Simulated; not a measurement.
# Starting-point dependence of the GW gap of InAs (F-43m)

One-shot GW is not self-consistent; how far does the start matter for InAs (F-43m)?

Calculated with an electronic-structure code; G0W0 on several functionals, plane waves, PAW.

The database entry behind the starting cell differs from later determinations by our own check (about 0.4 % short), so it need not match the best structure at ambient conditions.

In doubt: masses and optical values from hybrid runs of this build are listed as unsure (step 3), which bears on the screening that GW takes from such a start.

## Step 1: The starting structure

It takes space group F-43m (No. 216, cubic). Conventional cell: a = 6.036 Å, b = 6.036 Å, c = 6.036 Å, α = 90.00°, β = 90.00°, γ = 90.00°. Nearest to In lie 4 As at 2.61 Å. Nearest to As lie 4 In at 2.61 Å. Farther neighbours are not listed.

The cell and positions come from the Crystallography Open Database and are kept as given unless a step says otherwise.

## Step 2: G0W0 on r2SCAN

Now the one-shot GW correction: screening in the RPA, then the self-energy of the levels asked for. This step takes PAW set soft_1 files.

This step: G0W0 on r2SCAN, plane waves, PAW; PAW set soft_1.

input.yaml

```yaml
crystal:
  lattice:
    - [0.0, 3.018, 3.018]
    - [3.018, 0.0, 3.018]
    - [3.018, 3.018, 0.0]
  atoms:
    - { symbol: In, position: [0.0, 0.0, 0.0] }
    - { symbol: As, position: [0.25, 0.25, 0.25] }
kpoints:
  mp_grid: { grid: [4, 4, 4] }
hamiltonian:
  xc: r2scan
  pseudopotentials: { kind: paw, paw: { folder: soft_1 } }
scf:
  occupations: { method: fixed }
gw:
  n_empty_bands: 124
  ecut_chi: 100
  qp_bands: [v2, c2]
  qp_kpoints: band_edges
  screening: { model: contour_deformation }
```

Launch:

```bash
> dft run input.yaml --threads 3 --pin off --max-ram 92160MiB --backend cuda --events-out ev --progress --plain --runs-dir out --devices 1 --max-vram 13GiB
```

Numbers of over 12 decimals in the logs are rounded to 6 here.

What it wrote:

```text
GPUs: using 1 of 1 available (devices: 1).
Engine: dft, x86_64-unknown-linux-gnu
Pseudopotentials: kind: paw
Pseudopotential: In, paw, valence charge 13, recommended cutoff 500 eV (meta_gga), soft_1/In.paw
Pseudopotential: As, paw, valence charge 15, recommended cutoff 500 eV (meta_gga), soft_1/As.paw
Functional definition: r2SCAN
  parameter k0 = 0.174
  parameter k1 = 0.065
  parameter a1 = 4.9479
  exchange = r2scan_x(k0 = k0, k1 = k1, a1 = a1)
  correlation = r2scan_c
device memory: the entry about to start is reckoned to put 1.4 GiB on a device that reports 59.5 GiB free (of which the cap on the GPU budget leaves the run 13.0 GiB)
GPU FFT provider: cuFFT
GPU libraries: cuBLAS 13.8.2, cuFFT 12.4.0, cuSOLVER 12.3.4
Crystal: 2 atoms, lattice volume = 54.978 Å³
Basis set: ecut = 500 eV, 1411 PW (Γ), exchange–correlation on 128×128×128 points (64 copies of the dense FFT grid, shifted against one another)
Bands: 18, of which v1, the nominal top of the filled ones, is band 14 counted from 1 (13 counted from 0)
Symmetry: 24 space group operations
Space group: F-43m (ITA 216), of the structure as read, at distance tolerance 3.8e-5 Å
k-points: 8 of 64 (time reversal used)
Non-local potential: In, projectors of the file, l = 0: 2, l = 1: 2, l = 2: 2, l = 3: 1
Non-local potential: As, projectors of the file, l = 0: 2, l = 1: 2, l = 2: 3, l = 3: 1
PAW form: soft (Blöchl's): semilocal exchange-correlation on the pseudo side does not see the compensation charge
PAW frozen core: In, regenerated for the run's functional (the file was generated under x = pbe(κ = 0.804, μ = 0.219515), c = pbe(β = 0.066725))
PAW frozen core: As, regenerated for the run's functional (the file was generated under x = pbe(κ = 0.804, μ = 0.219515), c = pbe(β = 0.066725))
PAW one-centre angular grid: In, 590 points (default); XC on 160 Gauss nodes
PAW one-centre angular grid: As, 590 points (default); XC on 160 Gauss nodes
Initial density: superposition of atomic densities (chi_scale 0.1, normalization cell, long waves kept (reshape's long-wave potential 0.00 eV rms))
Initial wavefunctions: pseudopotential atomic-orbital guess
GPU buffer pool allocated for 32768 grid points (all kernels)
GPU transforms: local potential: pruned to the plane-wave sphere, on 30×32×32; band sums: pruned to the plane-wave sphere, on 32×32×32
Functional: x = r2scan, c = r2scan; τ floored in thin density (d = 2e-4 eV/Å³)
iter 1 solved again at ethr=1.93e-3 eV; its pass at ethr=3.10e-3 eV (dr2=5.40e-1 eV) is discarded
SCF iter   1: F=—  HF=-10477.102046 eV  |F-HF|=—  |Δ(HF+E_count)|=         —  Δρ=3.41e-2  dr2=5.41e-1  dr2_τ=1.33e-2  ethr=1.93e-3  ⟨swp⟩=1.0  Hψ=865  notcnv=0  defer=1
preconditioner: auto → none  [insulator: Δε(μ)=0.209 eV  Ē_g=15.547 eV  n_scr=14 (ndim 8)  ℏωp=21.2 eV  f_vac=0.007  ε∞_Penn≈2.9]
SCF iter   2: F=—  HF=-10477.099782 eV  |F-HF|=—  |Δ(HF+E_count)|=   2.26e-3  Δρ=1.60e-2  dr2=9.51e-2  dr2_τ=1.24e-3  ethr=1.93e-3  ⟨swp⟩=2.2  Hψ=188  notcnv=0  defer=12
SCF iter   3: F=—  HF=-10477.110776 eV  |F-HF|=—  |Δ(HF+E_count)|=   1.10e-2  Δρ=2.85e-3  dr2=7.13e-3  dr2_τ=1.83e-4  ethr=3.40e-4  ⟨swp⟩=2.2  Hψ=288  notcnv=0  defer=10
SCF iter   4: F=—  HF=-10477.107523 eV  |F-HF|=—  |Δ(HF+E_count)|=   3.25e-3  Δρ=8.68e-4  dr2=2.38e-4  dr2_τ=7.40e-6  ethr=2.55e-5  ⟨swp⟩=3.0  Hψ=293  notcnv=0  defer=12
SCF iter   5: F=—  HF=-10477.107568 eV  |F-HF|=—  |Δ(HF+E_count)|=   4.57e-5  Δρ=2.41e-4  dr2=1.09e-5  dr2_τ=4.27e-7  ethr=8.50e-7  ⟨swp⟩=2.0  Hψ=229  notcnv=0  defer=12
SCF iter   6: F=—  HF=-10477.107575 eV  |F-HF|=—  |Δ(HF+E_count)|=   6.87e-6  Δρ=7.36e-5  dr2=1.26e-6  dr2_τ=3.78e-8  ethr=3.91e-8  ⟨swp⟩=2.0  Hψ=253  notcnv=0  defer=2
SCF iter   7: F=-10477.107576 eV  HF=-10477.107576 eV  |F-HF|=5.66e-9  |Δ(HF+E_count)|=   4.50e-7  Δρ=3.68e-6  dr2=9.77e-9  dr2_τ=1.65e-10  ethr=3.57e-10  ⟨swp⟩=3.8  Hψ=596  notcnv=0
SCF 1 converged in 7 iterations: F = -10477.107576 eV  dr2 = 9.77e-9
  greatest PAW one-centre occupation: 0.999 electrons in one spin orbital (limit 2), on the As atom at site 1 (counted from 0), in its partial waves of l = 2
device memory: the entry about to start is reckoned to put 2.1 GiB on a device that reports 57.8 GiB free (of which the cap on the GPU budget leaves the run 13.0 GiB)
NSCF: frozen V_eff on 8 k-points
the band table was solved once the SCF had ended and its energy, with any forces and stress, was formed, with the checks that follow a solve (787 applications of the Hamiltonian). They found nothing against the state; the energy, forces and stress were not computed again (output.eigenvalues in the input reference)
device memory: the entry about to start is reckoned to put 2.5 GiB on a device that reports 58.0 GiB free (of which the cap on the GPU budget leaves the run 13.0 GiB)
NSCF: frozen V_eff on 8 k-points
G₀W₀ screening: q 1/8
[... further progress lines ...]
device memory: the entry about to start is reckoned to put 0.4 GiB on a device that reports 57.3 GiB free (of which the cap on the GPU budget leaves the run 13.0 GiB)
NSCF: frozen V_eff on 1 k-points
SCF converged after 7 iterations
Free energy (F): -10477.107576 eV
Harris-Foulkes:  -10477.107576 eV  (|F-HF|=5.66e-9)
Internal energy: -10477.107576 eV  (E = F + TS)
E sigma→0 (E₀):  -10477.107576 eV
Fermi energy:    7.557064 eV
--- Per-component energies (eV) ---
  E_band       = -332.387901
  E_kinetic    = 317.405773
  E_local      = -3473.797385  (includes V_loc(G=0)·N_el)
  E_nonlocal   = -65.566012
  E_hartree    = 1732.281076
  E_xc         = -197.779900
  E_vxc        = -173.059860  (∫ρ·V_xc dr)
  E_paw        = -6261.359808  (= ΣΔE_a)
  E_vpaw       = -412.534622  (= ΣTr[D̂ρ^β])
  E_aug_tail   = -0.000058  (compensation charges beyond the density's cutoff)
  E_vtau       = 10.606481  (kinetic-family band-sum trace: ∫τ·v_τ [+ j·A + Jᵃ·Aᵃ] dr)
  E_ewald      = -2527.799418
  E_core_change = -0.491845  (= ΣΔE_core)
  E_smearing   = -0.000000  (= −TS)
  E_closure    = -0.000000  (closes the sum)
  Σ components = -10477.107576   (vs F -10477.107576, Δ=0.00e0)
--- Band table (eV; the first three rows and the last of 8) ---
  k-point 0: bands = [... 10 lower, -4.7703, 7.5571, 7.5571, 7.5571, 7.8228, 11.8155, 11.8155, 11.8155]
  k-point 1: bands = [... 10 lower, -4.1294, 3.8322, 6.9663, 6.9663, 9.1739, 12.5524, 12.5524, 13.1542]
  k-point 2: bands = [... 10 lower, -3.2090, 1.6370, 6.5300, 6.5300, 8.8763, 12.5889, 12.5889, 14.8279]
  k-point 7: bands = [... 10 lower, -2.5791, 1.7381, 4.4916, 4.5876, 12.1300, 12.1723, 13.0504, 14.0500]
--- G₀W₀: contour deformation, 8 samples at zero and on the imaginary axis and 2 off it, 64 q-points, 124 empty bands' worth ---
  eigenvalues of the whole cell's RPA ε∞ on this k-mesh (on a slab, of 1 + 4πα/V) = 606.3658, 606.3658, 606.3658; static W/v taken at q = 0 is 0.001649
  bands read: the sum over 138 bands ends inside a degenerate multiplet in 2 slots, whose members it reads at an even weight; the widest, k=1: bands 138 to 139 (counted from 1) at 1/2 each
  gw.qp_kpoints: band_edges: 5 of 8 stored k-points solved, in 1 pass; an edge of the gap read off the rows below is read off those points alone
    valence top: of the k-points left out ik 5 came nearest to being solved in a further pass, in band 14 (counted from 1, as in the quasiparticle table): it holds the edge there only if its correction is more favourable than any solved in that band by at least 1.082 eV; those differ by 0.110 eV
    conduction bottom: of the k-points left out ik 4 came nearest to being solved in a further pass, in band 15 (counted from 1, as in the quasiparticle table): it holds the edge there only if its correction is more favourable than any solved in that band by at least 2.046 eV; those differ by 0.271 eV
    ik  band        ε_KS         Σx   Σc(E_QP)       V_xc       Z   E_QP_lin       E_QP  E_QP is
     0    13      7.5571   -16.8734     1.3588   -15.3760  0.7587     7.4179     7.4184  root
     0    14      7.5571   -16.8734     1.3588   -15.3760  0.7587     7.4179     7.4184  root
     0    15      7.8228   -10.6532    -3.7364   -14.5023  0.7753     7.9359     7.9355  root
     0    16     11.8155    -7.3250    -4.2091   -11.5413  0.7609    11.8227    11.8227  root
     1    13      6.9663   -16.3700     1.4873   -14.7087  0.7552     6.7915     6.7924  root
     1    14      6.9663   -16.3700     1.4873   -14.7087  0.7552     6.7915     6.7924  root
     1    15      9.1739    -9.2138    -3.8440   -13.1335  0.7725     9.2497     9.2495  root
     1    16     12.5524    -7.3626    -4.3867   -11.7590  0.7565    12.5620    12.5620  root
     2    13      6.5300   -16.1849     1.6449   -14.3428  0.7513     6.3315     6.3327  root
     2    14      6.5300   -16.1849     1.6449   -14.3428  0.7513     6.3315     6.3327  root
     2    15      8.8763    -9.0529    -3.8096   -12.9168  0.7757     8.9307     8.9306  root
     2    16     12.5889    -6.9000    -4.3552   -11.2252  0.7532    12.5589    12.5589  root
     3    13      6.0778   -15.7324     1.7194   -13.7947  0.7462     5.8579     5.8595  root
     3    14      6.0778   -15.7324     1.7194   -13.7947  0.7462     5.8579     5.8595  root
     3    15     10.1100    -6.9954    -3.8909   -10.8256  0.7753    10.0494    10.0493  root
     3    16     10.6992    -8.8963    -4.0601   -13.0300  0.7621    10.7731    10.7729  root
     6    13      5.1384   -15.4171     2.0809   -13.0879  0.7328     4.8876     4.8901  root
     6    14      5.1384   -15.4171     2.0809   -13.0879  0.7328     4.8876     4.8901  root
     6    15      9.3504    -6.3392    -3.6875    -9.8686  0.7819     9.1929     9.1923  root
     6    16      9.8953    -7.8771    -3.8663   -11.7409  0.7739     9.8928     9.8928  root
```

Run time: 8.3 s. Hardware: 1 × NVIDIA H100 80GB HBM3 (shared by 6 runs) with 3 threads of AMD EPYC 7R13 (Zen 3), shared host; peak memory 1.2 GiB; 7 s of CPU time.

Reading the cycles: dr2 is the Hartree energy of the density residual (eV), the measure of convergence; HF is the Harris–Foulkes estimate of the energy, which meets the free energy F at convergence.

This step gave:

```yaml
bands_summed: 138
rpa_eps_infinity_on_this_mesh_eigenvalues: 606.4, 606.4, 606.4
plane_waves_in_the_screening_matrix: 137
q_points_in_the_mesh: 64
g0w0_gap_on_the_mesh: 0.5171 eV
k_of_the_valence_top: 0, 0, 0
k_of_the_conduction_bottom: 0, 0, 0
starting_gap_on_the_mesh: 0.2657 eV
z_at_the_valence_top: 0.7587
z_at_the_conduction_bottom: 0.7753
least_direct_g0w0_gap_on_the_computed_points: 0.5171 eV
```

The gap on the mesh goes from 0.27 eV to 0.52 eV, a correction of +0.25 eV. Between the two edge states, bare exchange in place of the xc potential would open the gap by 5.35 eV, and correlation takes back 5.10 eV.

## Step 3: G0W0 on HSE06

The same correction from a different start measures what one shot leaves open.

This step: G0W0 on HSE06, plane waves, PAW; PAW set soft_1.

Changes to input.yaml since step 2:

```diff
@@ -11,3 +11,3 @@
 hamiltonian:
-  xc: r2scan
+  xc: hse06
   pseudopotentials: { kind: paw, paw: { folder: soft_1 } }
```

What it wrote:

```text
GPUs: using 1 of 1 available (devices: 1).
[...]
davidson cushion auto → on  (no smearing: the cushion is to keep the highest requested band from converging to the state above it; pin scf.eigensolver.cushion to override)
[...]
GPU FFT provider: cuFFT
GPU libraries: cuBLAS 13.8.2, cuFFT 12.4.0, cuSOLVER 12.3.4
Crystal: 2 atoms, lattice volume = 54.978 Å³
Basis set: ecut = 420 eV, 1067 PW (Γ)
Bands: 18, of which v1, the nominal top of the filled ones, is band 14 counted from 1 (13 counted from 0)
Symmetry: 24 space group operations
[...]
k-points: 8 of 64 (time reversal used)
[...]
GPU buffer pool allocated for 27000 grid points (all kernels)
GPU transforms: local potential and band sums: pruned to the plane-wave sphere, on 30×30×30
[...]
SCF iter   1: F=—  HF=-10454.398369 eV  |F-HF|=—  |Δ(HF+E_count)|=         —  Δρ=3.12e-2  dr2=4.33e-1  ethr=1.00e-1  ⟨swp⟩=5.2  Hψ=428  notcnv=0
[...]
SCF iter   3: F=—  HF=-10454.355214 eV  |F-HF|=—  |Δ(HF+E_count)|=   5.98e-3  Δρ=1.83e-3  dr2=1.57e-3  ethr=6.27e-6  ⟨swp⟩=4.2  Hψ=852  notcnv=0
eigensolver tolerance schedule: the retry pair's looser diagonalisation over-reported the residual by 0.12 of it (diagonalisation noise at 0.12 of the residual, at the tolerance the schedule requests for it); recorded, not acted on — ethr = c·dr2/N_el stays at c = 1.0e-1
SCF iter   4: F=—  HF=-10454.355247 eV  |F-HF|=—  |Δ(HF+E_count)|=   3.26e-5  Δρ=5.28e-4  dr2=7.35e-5  ethr=5.59e-6  ⟨swp⟩=3.0  Hψ=375  notcnv=0
[...]
Free energy (F): -10459.606501 eV
Frozen-core exchange: fock
[...]
Internal energy: -10459.606501 eV  (E = F + TS)
E sigma→0 (E₀):  -10459.606501 eV
Fermi energy:    7.373589 eV
[...]
--- Band table (eV; the first three rows and the last of 8) ---
  k-point 0: bands = [... 10 lower, -5.6602, 7.3736, 7.3736, 7.3736, 7.9877, 12.0431]
  k-point 1: bands = [... 10 lower, -4.9967, 3.4617, 6.7550, 6.7550, 9.3712, 12.8076]
  k-point 2: bands = [... 10 lower, -4.0278, 1.0908, 6.2922, 6.2922, 9.0614, 12.8316]
  k-point 7: bands = [... 10 lower, -3.3581, 1.1997, 4.1473, 4.2594, 12.3660, 12.5533]
  guard bands above this table: 2 of the run's 18 bands. The solve was not asked for them (output.publish_guard_bands: true or output.eigenvalues: true publishes all)
[...]
0    13      7.3736   -16.7320     1.3083   -15.3644  0.7603     7.3142     7.3144  root
     0    14      7.3736   -16.7320     1.3083   -15.3644  0.7603     7.3142     7.3144  root
     0    15      7.9877   -10.4483    -3.7077   -14.1622  0.7753     7.9939     7.9939  root
     0    16     12.0431    -7.1877    -4.1207   -11.1707  0.7621    11.9062    11.9055  root
     1    13      6.7550   -16.2573     1.4251   -14.7604  0.7571     6.6830     6.6833  root
     1    14      6.7550   -16.2573     1.4251   -14.7604  0.7571     6.6830     6.6833  root
     1    15      9.3712    -9.0041    -3.8010   -12.7430  0.7727     9.3092     9.3090  root
     1    16     12.8076    -7.2075    -4.2847   -11.3357  0.7571    12.6520    12.6511  root
[...]
6    13      4.8254   -15.3539     1.9681   -13.3070  0.7376     4.7463     4.7466  root
     6    14      4.8254   -15.3539     1.9681   -13.3070  0.7376     4.7463     4.7466  root
     6    15      9.4887    -6.1997    -3.6386    -9.5963  0.7804     9.2486     9.2466  root
     6    16     10.1070    -7.5771    -3.8041   -11.2149  0.7740     9.9416     9.9407  root
```

Wall time 20 s (1 × NVIDIA H100 80GB HBM3 (shared by 6 runs) with 3 threads); peak memory 1.2 GiB.

This step gave:

```
bands summed                                 : 138
RPA ε∞ on this mesh (eigenvalues)            : 71.66, 71.66, 71.66
plane waves in the screening matrix          : 137
q-points in the mesh                         : 64
G0W0 gap on the mesh                         : 0.6795 eV
k of the valence top                         : 0, 0, 0
k of the conduction bottom                   : 0, 0, 0
starting gap on the mesh                     : 0.6141 eV
Z at the valence top                         : 0.7603
Z at the conduction bottom                   : 0.7753
least direct G0W0 gap on the computed points : 0.6795 eV
```

Against the run with 4×4×4 mesh, 124 empty bands, screening to 100 eV, PAW set soft_1 files on r2SCAN, the gap moves by +0.16 eV, while the start moved by +0.35 eV.

(Part 1 of 2 ends here.)

[Paths, hosts, dates, memory and timing lines, banners, echoed tables and standing remarks are left out of the program output.]

[Logs are printed without paths, hosts, clocks, repeated set-up lines and the standing remarks that a program may print on its own settings, such as how far it seeks lower states.]

[Runs of the session that timed out or met a known fault of the program may be left out.]

[Cells called generated may have been cut or substituted from an entry of the Crystallography Open Database or the Materials Project.]

[Hosts, paths, dates, database ids (printed as entryN), source tags and the programs' standing remarks are cut or masked in the printed files.]
